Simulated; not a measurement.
**GdSi2Rh2: parallel and opposed starts**

Aim: find out whether GdSi2Rh2 carries moments, and which collinear order costs least.

Program: an electronic-structure code. Level of theory: LDA with U = 6 eV on Gd f; plane-wave spin-polarised DFT, collinear, default PAW files, self-consistent single point. Results are calculated unless marked as measured.

Most raw output is cut from this account.

## (1) Starting point

The structure is tetragonal, space group I4/mmm (No. 139). Conventional cell: a = 4.054 Å, b = 4.054 Å, c = 10.013 Å, α = 90.00°, β = 90.00°, γ = 90.00°. Nearest to Gd lie 10 Si at 3.12 to 3.77 Å and 8 Rh at 3.22 Å. Nearest to Si lie 4 Rh at 2.39 Å and 1 Si at 2.47 Å and 5 Gd at 3.12 to 3.77 Å. Nearest to Rh lie 4 Si at 2.39 Å and 4 Rh at 2.87 Å and 4 Gd at 3.22 Å. Farther neighbours are not listed.

## (2) Order 1, typed as ferro +

The density is converged from the given moments; the state reached depends on that start.

All moments start parallel, the simplest order.

File input.yaml:

```yaml
crystal:
  lattice:
    - [-2.02712119, 2.02712119, 5.00636848]
    - [2.02712119, -2.02712119, 5.00636848]
    - [2.02712119, 2.02712119, -5.00636848]
  atoms:
    - { symbol: Gd, position: [0.0, 0.0, 0.0], spin: 7.0 }
    - { symbol: Si, position: [0.62313372, 0.62313372, 0.0] }
    - { symbol: Si, position: [0.37686628, 0.37686628, 0.0] }
    - { symbol: Rh, position: [0.75, 0.25, 0.5] }
    - { symbol: Rh, position: [0.25, 0.75, 0.5] }
magnetization:
  spin_polarized: true
kpoints:
  mp_grid: { grid: [14, 14, 14] }
hamiltonian:
  xc: lda
  hubbard: { sites: [{ species: Gd, l: f, u_eff: 6.0 }] }
scf:
  occupations: { method: fermi_dirac, width: 0.05 }
checkpoint:
  write: ground.run
  compress: false
  write_wavefunctions: false
  write_every: 100000
```

Command:

```sh
dft run input.yaml --threads 4 --pin off --max-ram 8192MiB --backend cpu --events-out ev --progress --plain --runs-dir out
```

The job ended after 66 s (4 threads of Arm Neoverse N1, shared host; peak memory 1.6 GiB; 4.2 min of CPU time).

Site moment by atom:

```
atom  site moment (μB)
 Gd1              7.09
 Si2              0.00
 Si3              0.00
 Rh4              0.01
 Rh5              0.01
```

The run ends ferromagnetic, with moments up to 7.09 μB.

## (3) Start 2: antiferro q=(0,0,1/2) +−

Wavevectors q are in fractions of the reciprocal vectors of the first cell as typed.

Opposed moments come next; the k mesh has the same density, so that energies compare.

This order needs a doubled cell of 10 atoms.

input.yaml, the sections that differ from step 2:

```yaml
crystal:
  lattice:
    - [-2.02712119, 2.02712119, 5.00636848]
    - [2.02712119, -2.02712119, 5.00636848]
    - [4.05424238, 4.05424238, -10.01273696]
  atoms:
    - { symbol: Gd, position: [0.0, 0.0, 0.0], spin: 7.0 }
    - { symbol: Gd, position: [0.0, 0.0, 0.5], spin: -7.0 }
    - { symbol: Si, position: [0.62313372, 0.62313372, 0.0] }
    - { symbol: Si, position: [0.62313372, 0.62313372, 0.5] }
    - { symbol: Si, position: [0.37686628, 0.37686628, 0.0] }
    - { symbol: Si, position: [0.37686628, 0.37686628, 0.5] }
    - { symbol: Rh, position: [0.75, 0.25, 0.25] }
    - { symbol: Rh, position: [0.75, 0.25, 0.75] }
    - { symbol: Rh, position: [0.25, 0.75, 0.25] }
    - { symbol: Rh, position: [0.25, 0.75, 0.75] }
kpoints:
  mp_grid: { grid: [14, 14, 7] }
output:
  write_density: true
  write_potential: true
  elf: true
  volumetric_format: npy
# magnetization, hamiltonian, scf, checkpoint: as in step 2
```

Wall time 3.6 min (4 threads); peak memory 4.4 GiB.

Site moment by atom:

```
atom  site moment (μB)
 Gd1              7.10
 Gd2             -7.10
 Si3              0.00
 Si4              0.00
 Si5              0.00
 Si6              0.00
 Rh7              0.00
 Rh8              0.00
 Rh9              0.00
Rh10              0.00
```

The run ends antiferromagnetic, with moments up to 7.10 μB, 1.04 meV an atom below the first run in free energy.

## (4) Start 3: antiferro q=(1/2,1/2,1/2) +−

The cell is doubled to 10 atoms to hold this order.

This run holds the same structure in another cell (a 5.769 → 11.538 Å, b 5.769 → 10.013 Å, c 11.538 → 4.054 Å, α 138.9 → 90.0°, β 138.9 → 69.4°, γ 59.6 → 29.8°).

input.yaml, the sections that differ from step 3:

```yaml
crystal:
  lattice:
    - [-4.05424238, 4.05424238, 10.01273696]
    - [0.0, 0.0, 10.01273696]
    - [0.0, 4.05424238, 0.0]
  atoms:
    - { symbol: Gd, position: [0.0, 0.0, 0.0], spin: 7.0 }
    - { symbol: Gd, position: [0.5, 0.0, 0.0], spin: -7.0 }
    - { symbol: Si, position: [0.0, 0.62313372, 0.0] }
    - { symbol: Si, position: [0.5, 0.62313372, 0.0] }
    - { symbol: Si, position: [0.0, 0.37686628, 0.0] }
    - { symbol: Si, position: [0.5, 0.37686628, 0.0] }
    - { symbol: Rh, position: [0.0, 0.25, 0.5] }
    - { symbol: Rh, position: [0.5, 0.25, 0.5] }
    - { symbol: Rh, position: [0.5, 0.75, 0.5] }
    - { symbol: Rh, position: [0.0, 0.75, 0.5] }
kpoints:
  mp_grid: { grid: [7, 14, 14] }
# magnetization, hamiltonian, scf, checkpoint: as in step 3
# output: removed
```

Elapsed: 2.1 min, on 4 threads; peak memory 3 GiB; 8.3 min of CPU time.

Site moment by atom:

```
atom  site moment (μB)
 Gd1              7.11
 Gd2             -7.11
 Si3              0.00
 Si4              0.00
 Si5              0.00
 Si6              0.00
 Rh7              0.00
 Rh8              0.00
 Rh9              0.00
Rh10              0.00
```

The run ends antiferromagnetic, with moments up to 7.11 μB, 1.95 meV an atom below the first run in free energy.

## (5) Order 4, typed as antiferro q=(0,1/2,0) +−

The cell is doubled to 10 atoms to hold this order.

This run holds the same structure in another cell (a 11.538 → 5.769 Å, b 10.013 → 11.538 Å, c 4.054 → 5.769 Å, α 90.0 → 138.9°, β 69.4 → 138.9°, γ 29.8 → 59.6°).

input.yaml, the sections that differ from step 4:

```yaml
crystal:
  lattice:
    - [-2.02712119, 2.02712119, 5.00636848]
    - [4.05424238, -4.05424238, 10.01273696]
    - [2.02712119, 2.02712119, -5.00636848]
  atoms:
    - { symbol: Gd, position: [0.0, 0.0, 0.0], spin: 7.0 }
    - { symbol: Gd, position: [0.0, 0.5, 0.0], spin: -7.0 }
    - { symbol: Si, position: [0.62313372, 0.31156686, 0.0] }
    - { symbol: Si, position: [0.62313372, 0.81156686, 0.0] }
    - { symbol: Si, position: [0.37686628, 0.18843314, 0.0] }
    - { symbol: Si, position: [0.37686628, 0.68843314, 0.0] }
    - { symbol: Rh, position: [0.75, 0.125, 0.5] }
    - { symbol: Rh, position: [0.75, 0.625, 0.5] }
    - { symbol: Rh, position: [0.25, 0.375, 0.5] }
    - { symbol: Rh, position: [0.25, 0.875, 0.5] }
kpoints:
  mp_grid: { grid: [14, 7, 14] }
# magnetization, hamiltonian, scf, checkpoint: as in step 4
```

It took 5.5 min on 4 threads; peak memory 6 GiB; 22 min of CPU time.

The run ends antiferromagnetic, with moments up to 7.08 μB, 0.388 meV an atom above the first run in free energy.

## (6) Ranking

Lowest of the starts tried; no proof of the ground state. Ranking, by row:

```
                 typed order        final state  order kept  energy over the lowest (meV an atom)  energy (meV a magnetic atom)  largest moment (μB)  net moment (μB a cell)  atoms
antiferro q=(1/2,1/2,1/2) +-  antiferromagnetic         yes                                     0                             0                 7.11                       0     10
    antiferro q=(0,0,1/2) +-  antiferromagnetic         yes                                 0.908                         4.539                  7.1                       0     10
                     ferro +      ferromagnetic         yes                                 1.945                         9.726                7.087                   7.229      5
    antiferro q=(0,1/2,0) +-  antiferromagnetic         yes                                 2.333                         11.66                7.078                       0     10
```

## (7) Summary of results

| Quantity | Value |
| --- | --- |
| lowest state found | antiferromagnetic (typed antiferro q=(1/2,1/2,1/2) +−) |
| largest site moment in that state | 7.11 μB |
| net moment a cell in that state | 0 μB |
| next state | antiferromagnetic, 4.54 meV a magnetic atom higher |

In words: Of the runs that finished, the antiferromagnetic state from the start «antiferro q=(1/2,1/2,1/2) +−» lies lowest, with moments up to 7.11 μB, 4.5 meV a magnetic atom below the next, another antiferromagnetic state. The moments on Gd change by no more than 1 % between the orders, so they keep their size.

What this leaves open: Only free energies at a smearing of 0.05 eV are compared; with states at the Fermi level the differences shift at zero width. Only 4 distinct collinear end states were compared; further patterns, canted and longer-period orders are not in the ranking. The cell is a computed entry of a database, at its computed volume; whether it is the phase that this substance takes at low temperature was not checked, so the results belong to this structure alone. The 4f shell is half filled, so it carries no orbital moment to first order.

[Logs and program files are shortened in this print: banners, set-up blocks, solver, clock and traceback lines can be left out without a mark of their own.]

[Logs are printed without paths, hosts, clocks, repeated set-up lines and the standing remarks that a program may print on its own settings, such as how far it seeks lower states.]

[Hosts, paths, dates, database ids (printed as entryN), source tags and the programs' standing remarks are cut or masked in the printed files.]

[Where a cell is said to come from a database of computed structures, the database is the Materials Project.]
